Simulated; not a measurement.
# H_i (bond centre, by F) (−1) in a 64-atom cell of LiNbF6 (R-3)

Wanted: the geometry of H_i (bond centre, by F) at charge −1 in LiNbF6 (R-3), and the states that it brings. We take a cell of 64 host atoms with 1 H put in.

Method: plane-wave PAW DFT, PBEsol; relaxation and single points of a defect supercell at fixed charge in a uniform background.

In doubt: warnings of the run leave room for a lower electronic state, so energies may not be the lowest and differences between runs may mislead.

### Step 1. Set-up

The cell holds 65 atoms: 8 Li, 8 Nb, 48 F and 1 H. Cell: a = 11.121 Å, b = 11.121 Å, c = 11.121 Å, α = 60.0°, β = 60.0°, γ = 60.0°. It derives from LiNbF6 (space group R-3). Nearest the centre at fractional (0.438, 0.532, 0.591): H65 at 0.00 Å, F30 at 0.99 Å, Nb58 at 1.02 Å, F12 at 1.95 Å, F48 at 1.95 Å, F21 at 2.35 Å, F55 at 2.35 Å, F35 at 2.89 Å. The cell carries charge −1.

The host's dielectric constants go in as inputs: 2.11 for the electrons alone, 6.37 with the ions, from a response run on this crystal (DFPT, PBEsol) at that run's own cell.

The cell's shortest repeat is 11.1 Å.

### Step 2. Geometry, PBEsol

Each atom starts 0.05 Å or so off its site in a random direction. Forces are taken at one point at (¼, ¼, ¼). The cell holds 1 electron more than the neutral one, with a uniform background that keeps it neutral on the whole.

The input, qm1.relax/input.yaml:

```yaml
crystal:
  lattice:
    - [5.55828316, 3.20907631, 9.08242326]
    - [-5.55828316, 3.20907631, 9.08242326]
    - [0.0, -6.41815253, 9.08242329]
  atoms:
    - { symbol: Li, position: [0.25, 0.25, 0.25] }
    - { symbol: Nb, position: [0.0, 0.0, 0.0] }
    - { symbol: F, position: [0.12096965, 0.38015616, 0.3779707] }
    - { symbol: F, position: [0.38015616, 0.3779707, 0.12096965] }
    - { symbol: F, position: [0.3779707, 0.12096965, 0.38015616] }
    - { symbol: F, position: [0.37903035, 0.11984384, 0.1220293] }
    - { symbol: F, position: [0.11984384, 0.1220293, 0.37903035] }
    - { symbol: F, position: [0.1220293, 0.37903035, 0.11984384] }
    - { symbol: Li, position: [0.25, 0.25, 0.75] }
    - { symbol: Nb, position: [0.0, 0.0, 0.5] }
    - { symbol: F, position: [0.12096965, 0.38015616, 0.8779707] }
    - { symbol: F, position: [0.38015616, 0.3779707, 0.62096965] }
    - { symbol: F, position: [0.3779707, 0.12096965, 0.88015616] }
    - { symbol: F, position: [0.37903035, 0.11984384, 0.6220293] }
    - { symbol: F, position: [0.11984384, 0.1220293, 0.87903035] }
    - { symbol: F, position: [0.1220293, 0.37903035, 0.61984384] }
    - { symbol: Li, position: [0.25, 0.75, 0.25] }
    - { symbol: Nb, position: [0.0, 0.5, 0.0] }
    - { symbol: F, position: [0.12096965, 0.88015616, 0.3779707] }
    - { symbol: F, position: [0.38015616, 0.8779707, 0.12096965] }
    - { symbol: F, position: [0.3779707, 0.62096965, 0.38015616] }
    - { symbol: F, position: [0.37903035, 0.61984384, 0.1220293] }
    - { symbol: F, position: [0.11984384, 0.6220293, 0.37903035] }
    - { symbol: F, position: [0.1220293, 0.87903035, 0.11984384] }
    - { symbol: Li, position: [0.25, 0.75, 0.75] }
    - { symbol: Nb, position: [0.0, 0.5, 0.5] }
    - { symbol: F, position: [0.12096965, 0.88015616, 0.8779707] }
    - { symbol: F, position: [0.38015616, 0.8779707, 0.62096965] }
    - { symbol: F, position: [0.3779707, 0.62096965, 0.88015616] }
    - { symbol: F, position: [0.37903035, 0.61984384, 0.6220293] }
    - { symbol: F, position: [0.11984384, 0.6220293, 0.87903035] }
    - { symbol: F, position: [0.1220293, 0.87903035, 0.61984384] }
    - { symbol: Li, position: [0.75, 0.25, 0.25] }
    - { symbol: Nb, position: [0.5, 0.0, 0.0] }
    - { symbol: F, position: [0.62096965, 0.38015616, 0.3779707] }
    - { symbol: F, position: [0.88015616, 0.3779707, 0.12096965] }
    - { symbol: F, position: [0.8779707, 0.12096965, 0.38015616] }
    - { symbol: F, position: [0.87903035, 0.11984384, 0.1220293] }
    - { symbol: F, position: [0.61984384, 0.1220293, 0.37903035] }
    - { symbol: F, position: [0.6220293, 0.37903035, 0.11984384] }
    - { symbol: Li, position: [0.75, 0.25, 0.75] }
    - { symbol: Nb, position: [0.5, 0.0, 0.5] }
    - { symbol: F, position: [0.62096965, 0.38015616, 0.8779707] }
    - { symbol: F, position: [0.88015616, 0.3779707, 0.62096965] }
    - { symbol: F, position: [0.8779707, 0.12096965, 0.88015616] }
    - { symbol: F, position: [0.87903035, 0.11984384, 0.6220293] }
    - { symbol: F, position: [0.61984384, 0.1220293, 0.87903035] }
    - { symbol: F, position: [0.6220293, 0.37903035, 0.61984384] }
    - { symbol: Li, position: [0.75, 0.75, 0.25] }
    - { symbol: Nb, position: [0.5, 0.5, 0.0] }
    - { symbol: F, position: [0.62096965, 0.88015616, 0.3779707] }
    - { symbol: F, position: [0.88015616, 0.8779707, 0.12096965] }
    - { symbol: F, position: [0.8779707, 0.62096965, 0.38015616] }
    - { symbol: F, position: [0.87903035, 0.61984384, 0.1220293] }
    - { symbol: F, position: [0.61984384, 0.6220293, 0.37903035] }
    - { symbol: F, position: [0.6220293, 0.87903035, 0.11984384] }
    - { symbol: Li, position: [0.75, 0.75, 0.75] }
    - { symbol: Nb, position: [0.5, 0.5, 0.5] }
    - { symbol: F, position: [0.62096965, 0.88015616, 0.8779707] }
    - { symbol: F, position: [0.88015616, 0.8779707, 0.62096965] }
    - { symbol: F, position: [0.8779707, 0.62096965, 0.88015616] }
    - { symbol: F, position: [0.87903035, 0.61984384, 0.6220293] }
    - { symbol: F, position: [0.61984384, 0.6220293, 0.87903035] }
    - { symbol: F, position: [0.6220293, 0.87903035, 0.61984384] }
    - { symbol: H, position: [0.438312, 0.532035, 0.590887] }
  host:
    repeats: [2, 2, 2]
    atoms:
      - { symbol: Li, position: [0.5, 0.5, 0.5] }
      - { symbol: Nb, position: [0.0, 0.0, 0.0] }
      # ... 6 more atoms of the perfect host
total_charge: -1
basis:
  ecutwfc: 420
  xc_grid: 2
hamiltonian:
  xc: pbesol
kpoints:
  mp_grid: { grid: [1, 1, 1], shift: [0.25, 0.25, 0.25] }
scf:
  occupations: { method: fixed }
  max_iter: 100
output:
  forces: true
  charged_corrections:
    epsilon: 2.11
    static_epsilon: 6.37
    defect_position: [0.438312, 0.532035, 0.590887]
relax:
  f_tol: 0.02
  max_steps: 80
  random_displacement: { amplitude: 0.05, seed: 8225 }
checkpoint:
  write: "../qm1.relax.run"
  compress: false
  write_wavefunctions: true
  write_every: 100000
```

On the command line:

```bash
$ dft run input.yaml --threads 4 --pin off --max-ram 7536MiB --backend cpu --events-out ev --progress --plain --runs-dir out
```

Numbers of over 12 decimals in the logs are rounded to 6 here.

Log:

```text
[... repeated set-up lines and file paths are left out, and long positions are rounded to six places ...]
Engine: dft, aarch64-unknown-linux-gnu
Pseudopotentials: kind: paw
Pseudopotential: Li, paw, valence charge 3, recommended cutoff 420 eV (normal), Li.paw
Pseudopotential: Nb, paw, valence charge 13, recommended cutoff 420 eV (normal), Nb.paw
Pseudopotential: F, paw, valence charge 7, recommended cutoff 420 eV (normal), F.paw
Pseudopotential: H, paw, valence charge 1, recommended cutoff 420 eV (normal), H.paw
Functional definition: PBEsol
  exchange = pbesol_x
  correlation = pbesol_c
Crystal: 65 atoms, lattice volume = 972.017 Å³
Basis set: ecut = 420 eV, 18907 PW (Γ), exchange–correlation on 150×150×150 points (8 copies of the dense FFT grid, shifted against one another)
Bands: 298, of which v1, the nominal top of the filled ones, is band 233 counted from 1 (232 counted from 0)
Symmetry: 1 space group operations
k-points: 1
Non-local potential: Li, projectors of the file, l = 0: 3, l = 1: 2, l = 2: 1
Non-local potential: Nb, projectors of the file, l = 0: 3, l = 1: 2, l = 2: 2, l = 3: 1
Non-local potential: F, projectors of the file, l = 0: 2, l = 1: 2, l = 2: 1
Non-local potential: H, projectors of the file, l = 0: 2, l = 1: 1
PAW form: soft (Blöchl's): semilocal exchange-correlation on the pseudo side does not see the compensation charge
PAW frozen core: Nb, regenerated for the run's functional, and the local potential with it (the file was generated under x = pbe(κ = 0.804, μ = 0.219515), c = pbe(β = 0.066725))
PAW frozen core: F, regenerated for the run's functional, and the local potential with it (the file was generated under x = pbe(κ = 0.804, μ = 0.219515), c = pbe(β = 0.066725))
PAW one-centre angular grid: Li, 110 points (default); XC on 64 Gauss nodes
PAW one-centre angular grid: Nb, 590 points (default); XC on 64 Gauss nodes
PAW one-centre angular grid: F, 110 points (default); XC on 64 Gauss nodes
PAW one-centre angular grid: H, 110 points (default); XC on 64 Gauss nodes
Initial density: superposition of atomic densities (neutral atoms scaled as one to the charged cell's electrons: chi_scale 0, normalization atom), corrected by the library's trained network
Initial wavefunctions: pseudopotential atomic-orbital guess
Functional: x = pbesol(κ = 0.804, μ = 0.123457), c = pbesol(β = 0.046)
SCF iter   1: F=—  HF=-76073.901928 eV  |F-HF|=—  |Δ(HF+E_count)|=         —  Δρ=2.73e-2  dr2=9.47e0  ethr=1.77e-3  ⟨swp⟩=5.0  Hψ=967  notcnv=0  defer=44
preconditioner: auto → Resta (q_TF=auto, 2.414 Å⁻¹)  ε∞=3.4  [insulator: Δε(μ)=1.378 eV  Ē_g=15.020 eV  n_scr=258 (ndim 8)  ℏωp=23.4 eV  f_vac=0.287  ε∞_Penn≈3.4]
SCF iter   2: F=—  HF=-76071.496949 eV  |F-HF|=—  |Δ(HF+E_count)|=    2.40e0  Δρ=3.33e-2  dr2=2.47e1  ethr=1.77e-3  ⟨swp⟩=2.0  Hψ=543  notcnv=0  defer=60  recentre
SCF iter   3: F=—  HF=-76072.542953 eV  |F-HF|=—  |Δ(HF+E_count)|=    1.05e0  Δρ=1.54e-2  dr2=4.96e0  ethr=1.77e-3  ⟨swp⟩=2.0  Hψ=532  notcnv=0  defer=61
SCF iter   4: F=—  HF=-76071.768446 eV  |F-HF|=—  |Δ(HF+E_count)|=   7.75e-1  Δρ=1.08e-2  dr2=2.91e0  ethr=1.06e-3  ⟨swp⟩=2.0  Hψ=312  notcnv=0  defer=62
SCF iter   5: F=—  HF=-76072.437150 eV  |F-HF|=—  |Δ(HF+E_count)|=   6.69e-1  Δρ=3.37e-2  dr2=2.66e1  ethr=6.25e-4  ⟨swp⟩=2.0  Hψ=455  notcnv=0  defer=52  recentre
SCF iter   6: F=—  HF=-76071.358647 eV  |F-HF|=—  |Δ(HF+E_count)|=    1.08e0  Δρ=2.37e-2  dr2=1.31e1  ethr=6.25e-4  ⟨swp⟩=2.0  Hψ=312  notcnv=0  defer=57
SCF iter   7: F=—  HF=-76071.405675 eV  |F-HF|=—  |Δ(HF+E_count)|=   4.70e-2  Δρ=8.90e-3  dr2=2.01e0  ethr=6.25e-4  ⟨swp⟩=2.0  Hψ=382  notcnv=0  defer=57
SCF iter   8: F=—  HF=-76071.342409 eV  |F-HF|=—  |Δ(HF+E_count)|=   6.33e-2  Δρ=8.34e-3  dr2=1.70e0  ethr=4.30e-4  ⟨swp⟩=1.0  Hψ=311  notcnv=0  defer=57
SCF iter   9: F=—  HF=-76071.254005 eV  |F-HF|=—  |Δ(HF+E_count)|=   8.84e-2  Δρ=7.09e-3  dr2=1.25e0  ethr=3.65e-4  ⟨swp⟩=1.0  Hψ=251  notcnv=0  defer=49
SCF iter  10: F=—  HF=-76071.146346 eV  |F-HF|=—  |Δ(HF+E_count)|=   1.08e-1  Δρ=4.25e-3  dr2=3.18e-1  ethr=2.68e-4  ⟨swp⟩=3.0  Hψ=575  notcnv=0  defer=57
SCF iter  11: F=—  HF=-76071.139588 eV  |F-HF|=—  |Δ(HF+E_count)|=   6.76e-3  Δρ=4.56e-3  dr2=5.27e-1  ethr=6.83e-5  ⟨swp⟩=2.0  Hψ=251  notcnv=0  defer=58
SCF iter  12: F=—  HF=-76071.266637 eV  |F-HF|=—  |Δ(HF+E_count)|=   1.27e-1  Δρ=2.65e-2  dr2=1.65e1  ethr=6.83e-5  ⟨swp⟩=4.0  Hψ=385  notcnv=0  defer=63  recentre
SCF iter  13: F=—  HF=-76071.158184 eV  |F-HF|=—  |Δ(HF+E_count)|=   1.08e-1  Δρ=2.72e-2  dr2=1.78e1  ethr=6.83e-5  ⟨swp⟩=2.0  Hψ=314  notcnv=0  defer=59
SCF iter  14: F=—  HF=-76071.133439 eV  |F-HF|=—  |Δ(HF+E_count)|=   2.47e-2  Δρ=4.74e-3  dr2=5.73e-1  ethr=6.83e-5  ⟨swp⟩=2.0  Hψ=392  notcnv=0  defer=56
SCF iter  15: F=—  HF=-76071.121550 eV  |F-HF|=—  |Δ(HF+E_count)|=   1.19e-2  Δρ=4.13e-3  dr2=3.45e-1  ethr=6.83e-5  ⟨swp⟩=1.0  Hψ=254  notcnv=0  defer=44
SCF iter  16: F=—  HF=-76071.128445 eV  |F-HF|=—  |Δ(HF+E_count)|=   6.89e-3  Δρ=4.22e-3  dr2=4.62e-1  ethr=6.83e-5  ⟨swp⟩=1.0  Hψ=254  notcnv=0  defer=44
SCF iter  17: F=—  HF=-76071.118361 eV  |F-HF|=—  |Δ(HF+E_count)|=   1.01e-2  Δρ=2.53e-3  dr2=1.54e-1  ethr=6.83e-5  ⟨swp⟩=1.0  Hψ=254  notcnv=0  defer=44
SCF iter  18: F=—  HF=-76071.120339 eV  |F-HF|=—  |Δ(HF+E_count)|=   1.98e-3  Δρ=2.82e-3  dr2=1.81e-1  ethr=3.30e-5  ⟨swp⟩=2.0  Hψ=256  notcnv=0  defer=47
SCF iter  19: F=—  HF=-76071.130021 eV  |F-HF|=—  |Δ(HF+E_count)|=   9.68e-3  Δρ=2.55e-2  dr2=1.54e1  ethr=3.30e-5  ⟨swp⟩=1.0  Hψ=311  notcnv=0  defer=44  recentre
SCF iter  20: F=—  HF=-76071.115930 eV  |F-HF|=—  |Δ(HF+E_count)|=   1.41e-2  Δρ=2.31e-3  dr2=1.06e-1  ethr=3.30e-5  ⟨swp⟩=1.0  Hψ=254  notcnv=0  defer=44
SCF iter  21: F=—  HF=-76071.113736 eV  |F-HF|=—  |Δ(HF+E_count)|=   2.19e-3  Δρ=2.56e-3  dr2=1.66e-1  ethr=2.28e-5  ⟨swp⟩=2.0  Hψ=256  notcnv=0  defer=46
SCF iter  22: F=—  HF=-76071.154689 eV  |F-HF|=—  |Δ(HF+E_count)|=   4.10e-2  Δρ=2.44e-2  dr2=1.41e1  ethr=2.28e-5  ⟨swp⟩=2.0  Hψ=255  notcnv=0  defer=45  recentre
SCF iter  23: F=—  HF=-76071.116641 eV  |F-HF|=—  |Δ(HF+E_count)|=   3.80e-2  Δρ=2.84e-3  dr2=2.05e-1  ethr=2.28e-5  ⟨swp⟩=2.0  Hψ=386  notcnv=0  defer=48
SCF iter  24: F=—  HF=-76071.112027 eV  |F-HF|=—  |Δ(HF+E_count)|=   4.61e-3  Δρ=2.19e-3  dr2=9.01e-2  ethr=2.28e-5  ⟨swp⟩=1.0  Hψ=254  notcnv=0  defer=44
SCF iter  25: F=—  HF=-76071.113132 eV  |F-HF|=—  |Δ(HF+E_count)|=   1.11e-3  Δρ=2.50e-3  dr2=1.54e-1  ethr=1.93e-5  ⟨swp⟩=1.0  Hψ=254  notcnv=0  defer=44
SCF iter  26: F=—  HF=-76071.111298 eV  |F-HF|=—  |Δ(HF+E_count)|=   1.83e-3  Δρ=2.18e-3  dr2=1.16e-1  ethr=1.93e-5  ⟨swp⟩=1.0  Hψ=254  notcnv=0  defer=44
[...]
relax step   5: F+E_penalty+E_count = -76085.13722951 eV  Δ(F+E_penalty+E_count) = -5.586e-1 eV  max|allowed force component| = 2.645e0 eV/Å  Δτ_max = 0.1968 Å  (15 SCF iters, accepted)
relax step   6: F+E_penalty+E_count = -76085.80528476 eV  Δ(F+E_penalty+E_count) = -6.681e-1 eV  max|allowed force component| = 1.787e0 eV/Å  Δτ_max = 0.1980 Å  (11 SCF iters, accepted)
relax step   7: F+E_penalty+E_count = -76086.40909979 eV  Δ(F+E_penalty+E_count) = -6.038e-1 eV  max|allowed force component| = 9.649e-1 eV/Å  Δτ_max = 0.2000 Å  (10 SCF iters, accepted)
relax step   8: F+E_penalty+E_count = -76086.69090910 eV  Δ(F+E_penalty+E_count) = -2.818e-1 eV  max|allowed force component| = 2.155e-1 eV/Å  Δτ_max = 0.2000 Å  (10 SCF iters, accepted)
relax step   9: F+E_penalty+E_count = -76086.71605713 eV  Δ(F+E_penalty+E_count) = -2.515e-2 eV  max|allowed force component| = 4.893e-1 eV/Å  Δτ_max = 0.1002 Å  (10 SCF iters, accepted)
relax step  10: F+E_penalty+E_count = -76086.74039966 eV  Δ(F+E_penalty+E_count) = -2.434e-2 eV  max|allowed force component| = 1.065e-1 eV/Å  Δτ_max = 0.0587 Å  (8 SCF iters, accepted)
relax step  11: F+E_penalty+E_count = -76086.74211024 eV  Δ(F+E_penalty+E_count) = -1.711e-3 eV  max|allowed force component| = 5.638e-2 eV/Å  Δτ_max = 0.0182 Å  (7 SCF iters, accepted)
relax step  12: F+E_penalty+E_count = -76086.74283841 eV  Δ(F+E_penalty+E_count) = -7.282e-4 eV  max|allowed force component| = 6.337e-3 eV/Å  Δτ_max = 0.0225 Å  (7 SCF iters, accepted)
relax step  13: F+E_penalty+E_count = -76086.73877095 eV  Δ(F+E_penalty+E_count) = +4.067e-3 eV  max|allowed force component| = 2.507e-1 eV/Å  Δτ_max = 0.1950 Å  (9 SCF iters, rejected (line search))
relax step  14: F+E_penalty+E_count = -76086.74530875 eV  Δ(F+E_penalty+E_count) = -2.470e-3 eV  max|allowed force component| = 7.922e-2 eV/Å  Δτ_max = 0.0801 Å  (9 SCF iters, accepted)
relax step  15: F+E_penalty+E_count = -76086.74659206 eV  Δ(F+E_penalty+E_count) = -1.283e-3 eV  max|allowed force component| = 1.285e-1 eV/Å  Δτ_max = 0.0975 Å  (8 SCF iters, accepted)
relax step  16: F+E_penalty+E_count = -76086.74847253 eV  Δ(F+E_penalty+E_count) = -1.880e-3 eV  max|allowed force component| = 5.414e-2 eV/Å  Δτ_max = 0.0255 Å  (7 SCF iters, accepted)
relax step  17: F+E_penalty+E_count = -76086.75001840 eV  Δ(F+E_penalty+E_count) = -1.546e-3 eV  max|allowed force component| = 2.040e-2 eV/Å  Δτ_max = 0.0165 Å  (7 SCF iters, accepted)
relax step  18: F+E_penalty+E_count = -76086.75045359 eV  Δ(F+E_penalty+E_count) = -4.352e-4 eV  max|allowed force component| = 3.741e-2 eV/Å  Δτ_max = 0.0284 Å  (7 SCF iters, accepted)
SCF iter   1: F=—  HF=-76086.749082 eV  |F-HF|=—  |Δ(HF+E_count)|=         —  Δρ=3.15e-4  dr2=3.40e-4  ethr=4.65e-7  ⟨swp⟩=5.0  Hψ=612  notcnv=0  defer=62
SCF iter   2: F=—  HF=-76086.749069 eV  |F-HF|=—  |Δ(HF+E_count)|=   1.29e-5  Δρ=1.62e-4  dr2=9.50e-5  ethr=7.30e-8  ⟨swp⟩=2.0  Hψ=325  notcnv=0  defer=48
SCF iter   3: F=—  HF=-76086.750624 eV  |F-HF|=—  |Δ(HF+E_count)|=   1.56e-3  Δρ=6.09e-5  dr2=2.36e-5  ethr=2.04e-8  ⟨swp⟩=2.0  Hψ=482  notcnv=0  defer=42
SCF iter   4: F=—  HF=-76086.750619 eV  |F-HF|=—  |Δ(HF+E_count)|=   5.05e-6  Δρ=9.54e-6  dr2=7.09e-7  ethr=5.06e-9  ⟨swp⟩=2.0  Hψ=431  notcnv=0  defer=42
SCF iter   5: F=-76086.750619 eV  HF=-76086.750619 eV  |F-HF|=3.19e-8  |Δ(HF+E_count)|=   2.19e-7  Δρ=2.96e-6  dr2=7.48e-8  ethr=2.15e-11  ⟨swp⟩=4.0  Hψ=912  notcnv=0
SCF 19 converged in 5 iterations: F = -76086.750619 eV  dr2 = 7.48e-8
relax step  19: F+E_penalty+E_count = -76086.75061937 eV  Δ(F+E_penalty+E_count) = -1.658e-4 eV  max|allowed force component| = 1.826e-2 eV/Å  Δτ_max = 0.0094 Å  (5 SCF iters, accepted)
NSCF: frozen V_eff on 1 k-points
the band table was solved once a step of the walk had ended and its energy, with any forces and stress, was formed, with the checks that follow a solve (1180 applications of the Hamiltonian). They found nothing against the state; [...]
SCF converged after 5 iterations
Free energy (F): -76086.750619 eV
Harris-Foulkes:  -76086.750619 eV  (|F-HF|=3.19e-8)
Internal energy: -76086.750619 eV  (E = F + TS)
E sigma→0 (E₀):  -76086.750619 eV
Fermi energy:    2.443697 eV
--- Per-component energies (eV) ---
  E_band       = -5711.144893
  E_kinetic    = 13206.539383
  E_local      = -48570.153216  (includes V_loc(G=0)·N_el)
  E_nonlocal   = 4194.115199
  E_hartree    = 18113.180413
  E_xc         = -5250.525671
  E_vxc        = -6668.885241  (∫ρ·V_xc dr)
  E_paw        = -33575.125910  (= ΣΔE_a)
  E_vpaw       = -4099.228086  (= ΣTr[D̂ρ^β])
  E_aug_tail   = 0.096844  (compensation charges beyond the density's cutoff)
  E_ewald      = -24208.424580
  E_core_change = 3.546918  (= ΣΔE_core)
  E_smearing   = -0.000000  (= −TS)
  E_closure    = 0.000000  (closes the sum)
  E_deformation_potential = -9.707138  (in the stress; not in F)
  Σ components = -76086.750619   (vs F -76086.750619, Δ=0.00e0)
--- Forces (eV/Å), atoms counted from 1 ---
  atom   1  Li    -0.00002997     0.00013297    -0.00023934
  atom   2  Nb    -0.00499553     0.00025658     0.00098227
  [... 9 atoms left out ...]
  atom  12  F      0.00271441     0.00372311    -0.00902354
  [... 8 atoms left out ...]
  atom  21  F      0.00263078    -0.00001304     0.00363831
  [... 3 atoms left out ...]
  atom  25  Li    -0.00171614    -0.00257181     0.00173527
  [... 4 atoms left out ...]
  atom  30  F     -0.00721445     0.00990886     0.00497929
  atom  31  F      0.00110787     0.00071647     0.00039825
  [... 3 atoms left out ...]
  atom  35  F     -0.00158275    -0.00325925    -0.00498229
  [... 12 atoms left out ...]
  atom  48  F     -0.00913876    -0.01259482    -0.00262953
  [... 6 atoms left out ...]
  atom  55  F     -0.00469879    -0.00056343     0.00146461
  [... 2 atoms left out ...]
  atom  58  Nb    -0.00099736     0.00266172    -0.00657471
  [... 6 atoms left out ...]
  atom  65  H      0.01825381    -0.00001790     0.01375837
  max |Σ_I F_I| component: 9.89e-5 eV/Å
--- Charged-cell corrections in eV (Makov–Payne, q = -1.000 e, ε = 6.370) ---
  F (periodic)     = -76086.750619  (uncorrected; the corrections below are reported, never added to it)
  E_corr1          = +0.329557  (monopole, q²α_M/2εL)
  F Makov-Payne    = -76086.421062  (F + E_corr1; no measured alignment; for a localised charge, not one spread in a band: unchecked)
  no potential alignment in this run, which stands beside a crystal: run the host's input off dft write-host-input, and read the two finished runs by dft place-levels (neither reads a slab, a wire or a sheet, whose cell leaves a vacuum)
--- Band table (eV) ---
  k-point 0: bands = ["-54.7130", "-54.7107", "-54.7099", "-54.6754", [... 290 left out ...] "12.5029", "12.6126", "12.6331", "12.7226"]
--- Relaxed structure (19 steps of the walk, 18 accepted, 0 SCFs on fresh bases) ---
  F+E_penalty+E_count = -76086.75061937 eV   max|allowed force component| = 1.826e-2 eV/Å
  atoms:
    - { symbol: Li, position: [0.250341, 0.251152, 0.248390] }
    - { symbol: Nb, position: [-0.000492, 0.000503, 0.000896] }
    [... 9 atoms left out ...]
    - { symbol: F, position: [0.395752, 0.353840, 0.588925] }
    [... 8 atoms left out ...]
    - { symbol: F, position: [0.377022, 0.602698, 0.385912] }
    [... 3 atoms left out ...]
    - { symbol: Li, position: [0.255481, 0.747751, 0.738269] }
    [... 4 atoms left out ...]
    - { symbol: F, position: [0.353536, 0.661081, 0.590404] }
    - { symbol: F, position: [0.110150, 0.633153, 0.877224] }
    [... 3 atoms left out ...]
    - { symbol: F, position: [0.634783, 0.379335, 0.384256] }
    [... 12 atoms left out ...]
    - { symbol: F, position: [0.661404, 0.394935, 0.589185] }
    [... 6 atoms left out ...]
    - { symbol: F, position: [0.601409, 0.635462, 0.386031] }
    [... 2 atoms left out ...]
    - { symbol: Nb, position: [0.492995, 0.493554, 0.520321] }
    [... 6 atoms left out ...]
    - { symbol: H, position: [0.428106, 0.428630, 0.713834] }
```

It took 12 min on 4 threads of Arm Neoverse N1, shared host; peak memory 1.9 GiB; 48 min of CPU time.

[end of part 1 of 2]

[Logs are printed without paths, hosts, clocks, repeated set-up lines and the standing remarks that a program may print on its own settings, such as how far it seeks lower states.]

[Hosts, paths, dates, database ids (printed as entryN), source tags and the programs' standing remarks are cut or masked in the printed files.]

[A defect's name tells the site on which it was built; relaxed atoms can leave that site.]

[For some hosts the program warned that the k-mesh of the response run may be too coarse for force constants and the static dielectric constant; such warnings are not shown here.]
